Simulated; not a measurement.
**V_Mg (−2) in a 72-atom cell of MgF2 (P4_2/mnm)**

Wanted: the geometry of V_Mg at charge −2 in MgF2 (P4_2/mnm), and the states that it brings. We take a cell of 72 host atoms with 1 Mg taken out.

Program: an electronic-structure code. Level of theory: plane-wave PAW DFT, PBEsol; relaxation and single points of a defect supercell at fixed charge in a uniform background. Results are calculated unless marked as measured.

## Step 1: Starting point

The cell holds 71 atoms: 23 Mg and 48 F. Cell: a = 9.000 Å, b = 9.000 Å, c = 8.915 Å, α = 90.0°, β = 90.0°, γ = 90.0°. It derives from MgF2 (space group P4_2/mnm). Nearest the centre at fractional (0.500, 0.500, 0.667): F15 at 1.93 Å, F70 at 1.93 Å, F48 at 1.94 Å, F28 at 1.94 Å, F54 at 1.94 Å, F34 at 1.94 Å, Mg62 at 2.97 Å, Mg56 at 2.97 Å. The cell carries charge −2.

Coordinates:

```xyz
71
Lattice="9.0004 0.0000 0.0000 0.0000 9.0004 0.0000 0.0000 0.0000 8.9152" Properties=species:S:1:pos:R:3 pbc="T T T"
Mg    2.2501    2.2501    1.4859
Mg    0.0000    0.0000    0.0000
F     3.1345    3.1345    0.0000
F     3.6157    0.8845    1.4859
F     1.3656    1.3656    0.0000
F     0.8845    3.6157    1.4859
Mg    2.2501    2.2501    4.4576
Mg    0.0000    0.0000    2.9717
F     3.1345    3.1345    2.9717
F     3.6157    0.8845    4.4576
F     1.3656    1.3656    2.9717
F     0.8845    3.6157    4.4576
Mg    2.2501    2.2501    7.4293
Mg    0.0000    0.0000    5.9435
F     3.1345    3.1345    5.9435
F     3.6157    0.8845    7.4293
F     1.3656    1.3656    5.9435
F     0.8845    3.6157    7.4293
Mg    2.2501    6.7503    1.4859
Mg    0.0000    4.5002    0.0000
F     3.1345    7.6347    0.0000
F     3.6157    5.3846    1.4859
F     1.3656    5.8658    0.0000
F     0.8845    8.1159    1.4859
Mg    2.2501    6.7503    4.4576
Mg    0.0000    4.5002    2.9717
F     3.1345    7.6347    2.9717
F     3.6157    5.3846    4.4576
F     1.3656    5.8658    2.9717
F     0.8845    8.1159    4.4576
Mg    2.2501    6.7503    7.4293
Mg    0.0000    4.5002    5.9435
F     3.1345    7.6347    5.9435
F     3.6157    5.3846    7.4293
F     1.3656    5.8658    5.9435
F     0.8845    8.1159    7.4293
Mg    6.7503    2.2501    1.4859
Mg    4.5002    0.0000    0.0000
F     7.6347    3.1345    0.0000
F     8.1159    0.8845    1.4859
F     5.8658    1.3656    0.0000
F     5.3846    3.6157    1.4859
Mg    6.7503    2.2501    4.4576
Mg    4.5002    0.0000    2.9717
F     7.6347    3.1345    2.9717
F     8.1159    0.8845    4.4576
F     5.8658    1.3656    2.9717
F     5.3846    3.6157    4.4576
Mg    6.7503    2.2501    7.4293
Mg    4.5002    0.0000    5.9435
F     7.6347    3.1345    5.9435
F     8.1159    0.8845    7.4293
F     5.8658    1.3656    5.9435
F     5.3846    3.6157    7.4293
Mg    6.7503    6.7503    1.4859
Mg    4.5002    4.5002    0.0000
F     7.6347    7.6347    0.0000
F     8.1159    5.3846    1.4859
F     5.8658    5.8658    0.0000
F     5.3846    8.1159    1.4859
Mg    6.7503    6.7503    4.4576
Mg    4.5002    4.5002    2.9717
F     7.6347    7.6347    2.9717
F     8.1159    5.3846    4.4576
F     5.8658    5.8658    2.9717
F     5.3846    8.1159    4.4576
Mg    6.7503    6.7503    7.4293
F     7.6347    7.6347    5.9435
F     8.1159    5.3846    7.4293
F     5.8658    5.8658    5.9435
F     5.3846    8.1159    7.4293
```

Known beforehand: the electronic dielectric constant, (2.03, 2.03, 2.06), and the static one, (5.73, 5.73, 4.84), from a response run on this crystal (DFPT, PBEsol) at that run's own cell.

The relaxed host is scaled by −3.0 % along all axes; the dielectric constants are those of the unstrained host.

The cell's shortest repeat is 8.9 Å.

## Step 2: Relaxing the atoms, PBEsol

Random displacements of about 0.05 Å break the site symmetry at the start, so that the relaxation can reach a distorted minimum if there is one. Forces are taken at one point at (¼, ¼, ¼). The cell holds 2 electrons more than the neutral one, with a uniform background that keeps it neutral on the whole.

The input, qm2.relax/input.yaml:

```yaml
crystal:
  lattice:
    - [4.50018756, 0.0, 0.0]
    - [0.0, 4.50018756, 0.0]
    - [0.0, 0.0, 2.97173195]
  atoms:
    - { symbol: Mg, position: [0.5, 0.5, 0.5] }
    - { symbol: Mg, position: [0.0, 0.0, 0.0] }
    - { symbol: F, position: [0.69653738, 0.69653738, 0.0] }
    - { symbol: F, position: [0.80346262, 0.19653738, 0.5] }
    - { symbol: F, position: [0.30346262, 0.30346262, 0.0] }
    - { symbol: F, position: [0.19653738, 0.80346262, 0.5] }
  supercell: [2, 2, 3]
  defects: [{ vacancy: 67 }]
total_charge: -2
basis:
  ecutwfc: 420
  xc_grid: 2
hamiltonian:
  xc: pbesol
  pseudopotentials: { kind: paw, paw: { folder: soft_1 }, xc_functional: pbe }
kpoints:
  mp_grid: { grid: [1, 1, 1], shift: [0.25, 0.25, 0.25] }
scf:
  occupations: { method: fixed }
  max_iter: 80
output:
  forces: true
  charged_corrections: { epsilon: [2.03, 2.03, 2.06], static_epsilon: [5.73, 5.73, 4.84] }
relax:
  f_tol: 0.02
  max_steps: 80
  random_displacement: { amplitude: 0.05, seed: 6468 }
checkpoint:
  write: "../qm2.relax.run"
  compress: false
  write_wavefunctions: true
  write_every: 100000
```

Launch:

```bash
dft run input.yaml --threads 4 --pin off --max-ram 15073MiB --backend cpu --events-out ev --progress --plain --runs-dir out
```

Numbers of over 12 decimals in the logs are rounded to 6 here.

The program printed:

```text
[... repeated set-up lines and file paths are left out, and long positions are rounded to six places ...]
Engine: dft, aarch64-unknown-linux-gnu
Pseudopotentials: kind: paw
Pseudopotential: Mg, paw, valence charge 10, recommended cutoff 420 eV (normal), soft_1/Mg.paw
Pseudopotential: F, paw, valence charge 7, recommended cutoff 420 eV (normal), soft_1/F.paw
Functional definition: PBEsol
  exchange = pbesol_x
  correlation = pbesol_c
Crystal: 71 atoms, lattice volume = 722.191 Å³
Basis set: ecut = 420 eV, 14081 PW (Γ), exchange–correlation on 128×128×120 points (8 copies of the dense FFT grid, shifted against one another)
Bands: 355, of which v1, the nominal top of the filled ones, is band 284 counted from 1 (283 counted from 0)
Symmetry: 1 space group operations
k-points: 1
Non-local potential: Mg, projectors of the file, l = 0: 3, l = 1: 2, l = 2: 1
Non-local potential: F, projectors of the file, l = 0: 2, l = 1: 2, l = 2: 1
PAW form: soft (Blöchl's): semilocal exchange-correlation on the pseudo side does not see the compensation charge
PAW frozen core: Mg, regenerated for the run's functional, and the local potential with it (the file was generated under x = pbe(κ = 0.804, μ = 0.219515), c = pbe(β = 0.066725))
PAW frozen core: F, regenerated for the run's functional, and the local potential with it (the file was generated under x = pbe(κ = 0.804, μ = 0.219515), c = pbe(β = 0.066725))
PAW one-centre angular grid: Mg, 110 points (default); XC on 64 Gauss nodes
PAW one-centre angular grid: F, 110 points (default); XC on 64 Gauss nodes
Initial density: superposition of atomic densities (chi_scale 0.1, normalization cell, long waves kept (reshape's long-wave potential 0.67 eV rms))
Initial wavefunctions: pseudopotential atomic-orbital guess
Functional: x = pbesol(κ = 0.804, μ = 0.123457), c = pbesol(β = 0.046)
SCF iter   1: F=—  HF=-82517.148841 eV  |F-HF|=—  |Δ(HF+E_count)|=         —  Δρ=1.14e-1  dr2=6.42e1  ethr=3.10e-3  ⟨swp⟩=5.0  Hψ=1193  notcnv=0  defer=67
preconditioner: auto → Resta (q_TF=auto, 2.621 Å⁻¹)  ε∞=3.0  [insulator: Δε(μ)=4.445 eV  Ē_g=19.206 eV  n_scr=234 (ndim 8)  ℏωp=27.1 eV  f_vac=0.005  ε∞_Penn≈3.0]
SCF iter   2: F=—  HF=-82497.650409 eV  |F-HF|=—  |Δ(HF+E_count)|=    1.95e1  Δρ=4.60e-2  dr2=1.38e1  ethr=3.10e-3  ⟨swp⟩=3.0  Hψ=646  notcnv=0  defer=68
SCF iter   3: F=—  HF=-82495.066657 eV  |F-HF|=—  |Δ(HF+E_count)|=    2.58e0  Δρ=1.81e-2  dr2=2.56e0  ethr=2.43e-3  ⟨swp⟩=2.0  Hψ=553  notcnv=0  defer=67
SCF iter   4: F=—  HF=-82494.464453 eV  |F-HF|=—  |Δ(HF+E_count)|=   6.02e-1  Δρ=4.24e-3  dr2=1.44e-1  ethr=4.51e-4  ⟨swp⟩=3.0  Hψ=665  notcnv=0  defer=67
SCF iter   5: F=—  HF=-82494.464512 eV  |F-HF|=—  |Δ(HF+E_count)|=   5.89e-5  Δρ=2.03e-3  dr2=1.83e-2  ethr=2.53e-5  ⟨swp⟩=3.0  Hψ=441  notcnv=0  defer=69
SCF iter   6: F=—  HF=-82494.468919 eV  |F-HF|=—  |Δ(HF+E_count)|=   4.41e-3  Δρ=8.94e-4  dr2=3.52e-3  ethr=3.22e-6  ⟨swp⟩=2.0  Hψ=531  notcnv=0  defer=69
SCF iter   7: F=—  HF=-82494.471402 eV  |F-HF|=—  |Δ(HF+E_count)|=   2.48e-3  Δρ=1.39e-4  dr2=1.24e-4  ethr=6.20e-7  ⟨swp⟩=2.0  Hψ=466  notcnv=0  defer=69
SCF iter   8: F=—  HF=-82494.471563 eV  |F-HF|=—  |Δ(HF+E_count)|=   1.62e-4  Δρ=6.99e-5  dr2=1.88e-5  ethr=2.19e-8  ⟨swp⟩=2.0  Hψ=540  notcnv=0  defer=69
SCF iter   9: F=-82494.471562 eV  HF=-82494.471561 eV  |F-HF|=8.08e-7  |Δ(HF+E_count)|=   2.24e-6  Δρ=1.11e-5  dr2=6.44e-7  ethr=1.76e-9  ⟨swp⟩=4.0  Hψ=1077  notcnv=0
SCF 1 converged in 9 iterations: F = -82494.471562 eV  dr2 = 6.44e-7
  greatest PAW one-centre occupation: 1.000 electrons in one spin orbital (limit 2), on the Mg atom at site 61 (counted from 0), in its partial waves of l = 0
relax step   1: F+E_penalty+E_count = -82494.47156188 eV  Δ(F+E_penalty+E_count) = +0.000e0 eV  max|allowed force component| = 2.567e0 eV/Å  Δτ_max = 0.0000 Å  (9 SCF iters, dr2 threshold 1.00e-5 eV, accepted)
[... the SCF cycles and remarks between the steps are left out from here to the last step ...]
relax step   2: F+E_penalty+E_count = -82495.88009042 eV  Δ(F+E_penalty+E_count) = -1.409e0 eV  max|allowed force component| = 1.805e0 eV/Å  Δτ_max = 0.1041 Å  (5 SCF iters, dr2 threshold 1.00e-4 eV, accepted)
relax step   3: F+E_penalty+E_count = -82496.81825472 eV  Δ(F+E_penalty+E_count) = -9.382e-1 eV  max|allowed force component| = 3.863e-2 eV/Å  Δτ_max = 0.1226 Å  (6 SCF iters, dr2 threshold 1.00e-4 eV, accepted)
relax step   4: F+E_penalty+E_count = -82496.81825672 eV  Δ(F+E_penalty+E_count) = -2.002e-6 eV  max|allowed force component| = 3.849e-2 eV/Å  Δτ_max = 0.0000 Å  (4 SCF iters, accepted)
relax step   5: F+E_penalty+E_count = -82496.82119897 eV  Δ(F+E_penalty+E_count) = -2.942e-3 eV  max|allowed force component| = 4.349e-2 eV/Å  Δτ_max = 0.0281 Å  (6 SCF iters, accepted)
relax step   6: F+E_penalty+E_count = -82496.87524458 eV  Δ(F+E_penalty+E_count) = -5.405e-2 eV  max|allowed force component| = 1.409e-2 eV/Å  Δτ_max = 0.1909 Å  (7 SCF iters, dr2 threshold 1.88e-6 eV, accepted)
iter 1 solved again at ethr=5.10e-11 eV; its pass at ethr=3.10e-3 eV (dr2=2.90e-7 eV) is discarded
SCF iter   1: F=—  HF=-82496.875094 eV  |F-HF|=—  |Δ(HF+E_count)|=         —  Δρ=7.28e-6  dr2=2.91e-7  ethr=5.10e-11  ⟨swp⟩=2.0  Hψ=864  notcnv=0  defer=67
SCF iter   2: F=—  HF=-82496.875244 eV  |F-HF|=—  |Δ(HF+E_count)|=   1.51e-4  Δρ=4.02e-6  dr2=1.11e-7  ethr=5.10e-11  ⟨swp⟩=3.0  Hψ=576  notcnv=0  defer=67
SCF iter   3: F=-82496.875245 eV  HF=-82496.875245 eV  |F-HF|=2.91e-11  |Δ(HF+E_count)|=   1.48e-7  Δρ=2.49e-6  dr2=2.77e-8  ethr=1.76e-11  ⟨swp⟩=4.0  Hψ=1065  notcnv=0
SCF 7 converged in 3 iterations: F = -82496.875245 eV  dr2 = 2.77e-8
relax step   7: F+E_penalty+E_count = -82496.87524462 eV  Δ(F+E_penalty+E_count) = -4.553e-8 eV  max|allowed force component| = 1.406e-2 eV/Å  Δτ_max = 0.0000 Å  (3 SCF iters, accepted)
NSCF: frozen V_eff on 1 k-points
the band table was solved once a step of the walk had ended and its energy, with any forces and stress, was formed, with the checks that follow a solve (1512 applications of the Hamiltonian). They found nothing against the state; [...]
SCF converged after 3 iterations
Free energy (F): -82496.875245 eV
Harris-Foulkes:  -82496.875245 eV  (|F-HF|=2.91e-11)
Internal energy: -82496.875245 eV  (E = F + TS)
E sigma→0 (E₀):  -82496.875245 eV
Fermi energy:    3.732707 eV
--- Per-component energies (eV) ---
  E_band       = -9174.458101
  E_kinetic    = 11254.096435
  E_local      = -63700.474622  (includes V_loc(G=0)·N_el)
  E_nonlocal   = 8706.204049
  E_hartree    = 22295.490632
  E_xc         = -4313.892156
  E_vxc        = -5573.474484  (∫ρ·V_xc dr)
  E_paw        = -16181.975963  (= ΣΔE_a)
  E_vpaw       = -4451.823718  (= ΣTr[D̂ρ^β])
  E_aug_tail   = 0.026071  (compensation charges beyond the density's cutoff)
  E_ewald      = -40559.740770
  E_core_change = 3.391081  (= ΣΔE_core)
  E_smearing   = -0.000000  (= −TS)
  E_closure    = -0.000000  (closes the sum)
  E_deformation_potential = -27.447771  (in the stress; not in F)
  Σ components = -82496.875245   (vs F -82496.875245, Δ=0.00e0)
--- Forces (eV/Å), atoms counted from 1 ---
  atom   1  Mg     0.00233493    -0.00134101    -0.00008201
  atom   2  Mg    -0.00011276     0.00003915    -0.00365960
  [... 12 atoms left out ...]
  atom  15  F      0.00235625    -0.00884019     0.00006938
  [... 12 atoms left out ...]
  atom  28  F     -0.00177827    -0.01368190     0.00032766
  [... 4 atoms left out ...]
  atom  33  F     -0.00428517    -0.00470204    -0.00001020
  atom  34  F     -0.00205841    -0.01401202     0.00035751
  atom  35  F      0.00227962     0.00721848     0.00023587
  [... 12 atoms left out ...]
  atom  48  F      0.00104233     0.01405859     0.00026020
  [... 5 atoms left out ...]
  atom  54  F      0.00199188     0.01393217     0.00069043
  [... 1 atom left out ...]
  atom  56  Mg    -0.00009252     0.00038855     0.00841339
  [... 5 atoms left out ...]
  atom  62  Mg     0.00007070     0.00027871    -0.00881268
  [... 7 atoms left out ...]
  atom  70  F     -0.00259016     0.00893500     0.00014448
  [... 1 atom left out ...]
  max |Σ_I F_I| component: 4.11e-6 eV/Å
--- Charged-cell corrections in eV (Makov–Payne, q = -2.000 e, ε = [5.730, 5.730, 4.840]) ---
  F (periodic)     = -82496.875245  (uncorrected; the corrections below are reported, never added to it)
  E_corr1          = +1.678238  (monopole, q²α_M/2ε̄L, of the cell on which ε is isotropic)
  F Makov-Payne    = -82495.197007  (F + E_corr1; no measured alignment; for a localised charge, not one spread in a band: unchecked)
  no potential alignment in this run, which stands beside a crystal: run the host's input off dft write-host-input, and read the two finished runs by dft place-levels (neither reads a slab, a wire or a sheet, whose cell leaves a vacuum)
--- Band table (eV) ---
  k-point 0: bands = ["-67.6763", "-67.6746", "-67.6376", "-67.6358", [... 347 left out ...] "19.1659", "19.2054", "19.2631", "19.2642"]
--- Relaxed structure (7 steps of the walk, 7 accepted, 0 SCFs on fresh bases) ---
  F+E_penalty+E_count = -82496.87524462 eV   max|allowed force component| = 1.406e-2 eV/Å
  atoms:
    - { symbol: Mg, position: [0.249600, 0.247954, 0.166706] }
    - { symbol: Mg, position: [0.000132, -0.000630, -0.001191] }
    [... 12 atoms left out ...]
    - { symbol: F, position: [0.364390, 0.335203, 0.666699] }
    [... 12 atoms left out ...]
    - { symbol: F, position: [0.375976, 0.586766, 0.484796] }
    [... 4 atoms left out ...]
    - { symbol: F, position: [0.353504, 0.844214, 0.666716] }
    - { symbol: F, position: [0.376005, 0.586786, 0.848574] }
    - { symbol: F, position: [0.133935, 0.664850, 0.666703] }
    [... 12 atoms left out ...]
    - { symbol: F, position: [0.624345, 0.411983, 0.484783] }
    [... 5 atoms left out ...]
    - { symbol: F, position: [0.624268, 0.411945, 0.848576] }
    [... 1 atom left out ...]
    - { symbol: Mg, position: [0.500134, 0.499361, -0.009627] }
    [... 5 atoms left out ...]
    - { symbol: Mg, position: [0.500143, 0.499362, 0.343026] }
    [... 7 atoms left out ...]
    - { symbol: F, position: [0.635876, 0.663536, 0.666693] }
    [... 1 atom left out ...]
```

It took 63 s on 4 threads of Arm Neoverse V2, shared host; peak memory 1.6 GiB; 3.9 min of CPU time.

The steps of the relaxation:

```tsv
step	energy less that of the first step (eV)	largest force component (eV/Å)
1	0.0000	2.5666
2	-1.4085	1.8054
3	-2.3467	0.0386
4	-2.3467	0.0385
5	-2.3496	0.0435
6	-2.4037	0.0141
7	-2.4037	0.0141
```

The atoms that moved most (Å, from the sites as typed, ahead of the random displacement, the mean shift of all atoms taken out):

```tsv
atom	dx	dy	dz	length
F48	0.233	0.098	-0.136	0.287
F28	-0.233	-0.098	-0.136	0.287
F34	-0.233	-0.098	0.136	0.287
F54	0.233	0.098	0.136	0.286
F45	0.172	-0.137	-0.026	0.221
F29	-0.172	0.138	-0.026	0.221
F39	0.172	-0.137	0.026	0.221
F23	-0.171	0.137	0.026	0.221
```

The largest force component ends at 0.0141 eV/Å, within the tolerance of 0.02 eV/Å. The energy fell by 2.40 eV, counted from the randomly displaced start.

Neighbours of the ideal centre at the end:

```tsv
atom	distance (Å)
F70	1.914
F15	1.921
F28	2.118
F34	2.118
F54	2.123
F48	2.124
Mg62	2.885
Mg56	2.886
```

(Part 1 of 2 ends here.)

[Logs are printed without paths, hosts, clocks, repeated set-up lines and the standing remarks that a program may print on its own settings, such as how far it seeks lower states.]

[Hosts, paths, dates, database ids (printed as entryN), source tags and the programs' standing remarks are cut or masked in the printed files.]

[A defect's name tells the site on which it was built; relaxed atoms can leave that site.]

[For some hosts the program warned that the k-mesh of the response run may be too coarse for force constants and the static dielectric constant; such warnings are not shown here.]
